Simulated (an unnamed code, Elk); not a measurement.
# Accuracy in the optics of SiSe2 (model structure)

Aim: to see which settings the spectrum of SiSe2 (model structure) depends on. The cell was made here by substitution or stacking, whether or not such a phase is known. The cell is first relaxed with the unnamed code.

Calculated with Elk 11.2.3 (patched build); DFT, PBE, all-electron APW+lo, Dirac cores, scalar-relativistic bands, independent-particle optical response without local fields.

## 1. The structure

The cell holds 3 atoms: 2 Se and 1 Si. Its edges and angles: a = 3.558 Å, b = 3.558 Å, c = 29.505 Å, α = 90.0°, β = 90.0°, γ = 120.0°. All Sn replaced by Si in a single layer of SnSe2. Vacuum lies along c. The height across the vacuum is the one that the program set for its solve, not the one typed.

## 2. Relaxation

The structure was built or cut out here, so it is relaxed before any spectrum is computed.

This step: DFT, PBE, plane-wave PAW, default files, scalar-relativistic, relaxation (unnamed code).

The input, input.yaml:

```yaml
crystal:
  lattice:
    - [3.5576036888, 2.9e-09, 0.0]
    - [-1.7788018469, 3.0809751696, 0.0]
    - [0.0, 0.0, 19.055728]
  atoms:
    - { symbol: Se, position: [0.3333333333, 0.6666666667, 0.42515242] }
    - { symbol: Se, position: [0.6666666667, 0.3333333333, 0.57484758] }
    - { symbol: Si, position: [0.0, 0.0, 0.5] }
  periodic: [true, true, false]
kpoints:
  mp_grid: { grid: [7, 7, 1] }
scf:
  occupations: { method: fermi_dirac, width: 0.05 }
hamiltonian:
  xc: pbe
output:
  forces: true
  stress: true
relax:
  f_tol: 0.02
  max_steps: 50
  cell: {}
```

Started as:

```
$ dft run input.yaml --threads 4 --pin off --max-ram 8192MiB --backend cpu --events-out ev --progress --plain --runs-dir out
```

Numbers of over 12 decimals in the logs are rounded to 6 here.

Log:

```text
[...]
F+E_penalty+E_count = -11574.95583936 eV   max|allowed force component| = 3.747e-4 eV/Å   (the final SCF, on the basis selected at the relaxed cell)
  cell:  # Å, volume = 314.7560 Å³
    - [3.509726, 2.8544366730215536e-9, 0]
    - [-1.754863, 3.039511, 0]
    - [0, 0, 29.505101]
  atoms:
    - { symbol: Se, position: [0.333333, 0.666667, 0.274273] }
    - { symbol: Se, position: [0.666667, 0.333333, 0.371573] }
    - { symbol: Si, position: [0, 0, 0.322923] }
[key lines of the parts left out:]
SCF converged after 6 iterations
Free energy (F): -11574.955839 eV
Fermi energy:    -5.350680 eV
P = ½ c Tr σ = -0.0004 N/m
```

Run time: 5 s. Hardware: 4 threads of Arm Neoverse V2, shared host; peak memory 0.56 GiB.

With the open boundary the program solves in a cell lengthened to 29.5 Å along the normal; volumes below are of that cell.

Relaxation path:

```
step  energy less that of the first step (eV)  largest force component (eV/Å)  volume (Å³)
   1                                   0.0000                          0.0109       323.40
   2                                  -0.0080                          0.2705       313.86
   3                                   0.0169                          0.5774       308.80
   4                                  -0.0138                          0.0076       315.06
   5                                  -0.0138                          0.0004       314.76
  6*                                  -0.0137                          0.0004       314.76
```

Relaxation steps marked * repeat the geometry before them on a plane-wave basis chosen anew for their cell, so energy and pressure can jump there. Relaxation step 3 was tried and not accepted.

The run keeps the 12 symmetry operations that it works with, so distortions that break them were not tested.

```
cell as run  before  after  change
      a (Å)   3.558  3.510  -1.3 %
      b (Å)   3.558  3.510  -1.3 %
```

Final coordinates:

```xyz
3
Lattice="3.5097 0.0000 0.0000 -1.7549 3.0395 0.0000 0.0000 0.0000 29.5051" Properties=species:S:1:pos:R:3
Se    0.0000    2.0263    8.0924
Se    1.7549    1.0132   10.9633
Si    0.0000    0.0000    9.5279
```

The relaxation ends with a largest force component of 3.8e-4 eV/Å.

## 3. Ground state

The self-consistent density comes first; it also tells whether there is a gap, which decides the occupations and the need for a Drude term.

This step: DFT, PBE, all-electron APW+lo, Dirac cores, scalar-relativistic bands, ground state (Elk 11.2.3 (patched build)).

The cell differs from the one that the last finished run ended in (c 29.505 → 19.056 Å).

The input, elk.in:

```
tasks
  0
  120

xctype
  20

nempty
  30

lorbcnd
  .true.

rgkmax
  7.0

swidth
  0.0018375

maxscl
  100

epsengy
  1e-05

sppath
  './'

avec
  6.632420041182 0.000000005413 0.000000000000
  -3.316210025279 5.743844241526 0.000000000000
  0.000000000000 0.000000000000 36.010107025363

atoms
  2
  'Se.in'
  2
  0.333333333333 0.666666666667 0.424672192100   0.000 0.000 0.000
  0.666666666667 0.333333333333 0.575327807900   0.000 0.000 0.000
  'Si.in'
  1
  1.000000000000 0.000000000000 0.500000000000   0.000 0.000 0.000

ngridk
  18 18 1
```

Started as:

```
$ OMP_NUM_THREADS=4 elk
```

Log:

```text
┌─────────────────────────┐
│ Elk code version 11.2.3 │
└─────────────────────────┘

All units are atomic (Hartree, Bohr, etc.)

┌─────────────────────────────────────────────────┐
│ Ground-state run starting from atomic densities │
└─────────────────────────────────────────────────┘

Lattice vectors :
   6.632420041      0.5413000000E-08   0.000000000
  -3.316210025       5.743844242       0.000000000
   0.000000000       0.000000000       36.01010703

Reciprocal lattice vectors :
  0.9473442974      0.5469494862      -0.000000000
[...]
atom 2                    :    32.53425566     (  0.5836032998E-04)
  species : 2 (Si)
   atom 1                    :    12.13663875     (  0.1293918228E-02)
 total in muffin-tins        :    77.20515008
 total calculated charge     :    81.99750659
 total charge                :    82.00000000
 error                       :   0.2493409081E-02

┌──────────────────────────────┐
│ Self-consistent loop stopped │
└──────────────────────────────┘

Warning : core states of species 2 leak from the muffin-tin :   0.1293918228E-02

Warning : the occupied levels lie far from the species files' linearisation energy :   0.3519959979

Wrote STATE.OUT
[key lines of the parts left out:]
total energy                :     -5150.5377060711
```

This step gave:

* total energy: -5151 Ha
* Fermi energy: -2.028 eV
* DOS at the Fermi level: 0.01293 states/eV/cell
* gap on the k-mesh: 0.4981 eV
* direct gap on the mesh: 1.087 eV

There is a gap, 0.50 eV on this mesh (points off the mesh can give less), so no carriers' term is needed.

## 4. Independent particles

With the density converged, the vertical transitions are summed over the zone.

This step: DFT, PBE, all-electron APW+lo, Dirac cores, scalar-relativistic bands, independent-particle optical response without local fields (Elk 11.2.3 (patched build)).

elk.in: that of step 3 with these lines changed.

```diff
@@ -1,4 +1,7 @@
 tasks
-  0
-  120
+  121
+
+optcomp
+  1 1
+  3 3
 
@@ -17,9 +20,7 @@
 swidth
-  0.0018375
+  0.0073499
 
-maxscl
-  100
-
-epsengy
-  1e-05
+wplot
+  400 100 0
+  0.0 0.55124
```

Started as:

```
$ OMP_NUM_THREADS=4 elk
```

Log:

```text
┌─────────────────────────────────┐
│ Elk code version 11.2.3 started │
└─────────────────────────────────┘

Info(readinput): the functional depends on the density's gradient
 muffin-tin radial points multiplied by    2.00000
 (not where nrmtscf is given)

┌────────────────────┐
│ Current task : 121 │
└────────────────────┘

Info(findsymcrys): atomic basis shift (lattice) :
   0.000000000       0.000000000      0.5000000000
See GEOMETRY.OUT for new atomic positions

Info(dielectric):
 dielectric tensor written to EPSILON_ij.OUT
 optical conductivity written to SIGMA_ij.OUT
 for components
  i = 1, j = 1
  i = 3, j = 3

┌──────────────────┐
│ Elk code stopped │
└──────────────────┘
```

Numbers from this step:

```
static polarisability along x : 5.181 Å
```

Sum at mesh points, not converged in k; values under the direct gap are tails of Lorentzian lines. Table of absorbance of the free sheet, E ∥ x by photon energy; read off at these points:

```
photon energy (eV)  absorbance of the free sheet, E ∥ x (%)
              0.00                                        0
              0.50                                   0.0285
              1.00                                    0.188
              1.50                                    0.818
              2.00                                     1.71
              2.50                                     2.98
              3.00                                     6.02
              3.50                                     12.2
              4.00                                     18.4
              4.50                                     16.9
              5.00                                     20.4
              5.18                                     21.0
              5.50                                     17.0
              5.92                                     18.6
              6.00                                     18.2
              6.50                                     16.0
              7.00                                     11.8
              7.50                                     11.3
              8.00                                     11.1
              8.50                                     9.79
              9.00                                     8.52
              9.50                                     7.11
             10.00                                     5.61
             10.50                                     4.66
             11.00                                     4.94
             11.50                                     4.61
             12.00                                     4.97
             12.50                                     4.32
             13.00                                     4.26
             13.50                                     3.64
             14.00                                     3.92
             14.50                                     3.34
```

The absorbance of the free sheet, E ∥ x has its highest peak at 5.17 eV. 

## 5. RPA with local fields

The induced potential is part of this response.

This step: DFT, PBE, all-electron APW+lo, Dirac cores, scalar-relativistic bands, RPA, optical limit (Elk 11.2.3 (patched build)).

elk.in: that of step 4 with these lines changed.

```diff
@@ -1,3 +1,9 @@
 tasks
-  121
+  320
+
+fxctype
+  1
+
+gmaxrf
+  2.2
```

Started as:

```
$ OMP_NUM_THREADS=4 elk
```

Log:

```text

```

The run was cut off at its time limit.

## 6. Loss at finite momentum

The inverse dielectric function at finite momentum is what electrons and inelastic X-rays measure.

This step: DFT, PBE, all-electron APW+lo, Dirac cores, scalar-relativistic bands, RPA, finite momentum transfer (Elk 11.2.3 (patched build)).

elk.in: that of step 5 with these lines changed.

```diff
@@ -9,5 +9,4 @@
 
-optcomp
-  1 1
-  3 3
+vecql
+  0.222222222222 0.000000000000 0.000000000000
 
@@ -30,3 +29,3 @@
   400 100 0
-  0.0 0.55124
+  0.0 1.10248
```

Started as:

```
$ OMP_NUM_THREADS=4 elk
```

Log:

```text
┌─────────────────────────────────┐
│ Elk code version 11.2.3 started │
└─────────────────────────────────┘

Info(readinput): the functional depends on the density's gradient
 muffin-tin radial points multiplied by    2.00000
 (not where nrmtscf is given)

Info(elk): several copies of Elk may be running in this path
(this could be intentional, or result from a previous crash,
 or arise from an incorrect MPI compilation)

┌────────────────────┐
│ Current task : 320 │
└────────────────────┘

Info(findsymcrys): atomic basis shift (lattice) :
   0.000000000       0.000000000      0.5000000000
See GEOMETRY.OUT for new atomic positions
```

The run was cut off at its time limit.

## 7. Summary of results

```
static polarisability along x : 5.18 Å
```

**Reading.** On the mesh the gap is 0.50 eV and the least direct gap 1.09 eV, so on this mesh the band edges lie at different points. Excitons and phonon-assisted transitions are missing, and so are local fields; PBE gaps are as a rule too small, which pulls the onset down and the polarisability up. In the base run the cell is 19.1 Å high, and the in-plane polarisability is (ε − 1) times that height over 4π; a run in another cell uses its own height. In the base run the sum runs over mesh points 0.11 Å⁻¹ apart with no interpolation, so peaks are partly noise of the mesh; over so small a direct gap single mesh points weigh heavily, so ε∞, n and their changes from run to run can be far off. Besides steps told in other documents, this task had 3 steps that ran out of time; those not told in a step above aren't shown.

[Machine, clock and banner lines and Python warnings are left out of the logs.]

[Logs are printed without paths, hosts, clocks, repeated set-up lines and the standing remarks that a program may print on its own settings, such as how far it seeks lower states.]

[Hosts, paths, dates, database ids (printed as entryN), source tags and the programs' standing remarks are cut or masked in the printed files.]
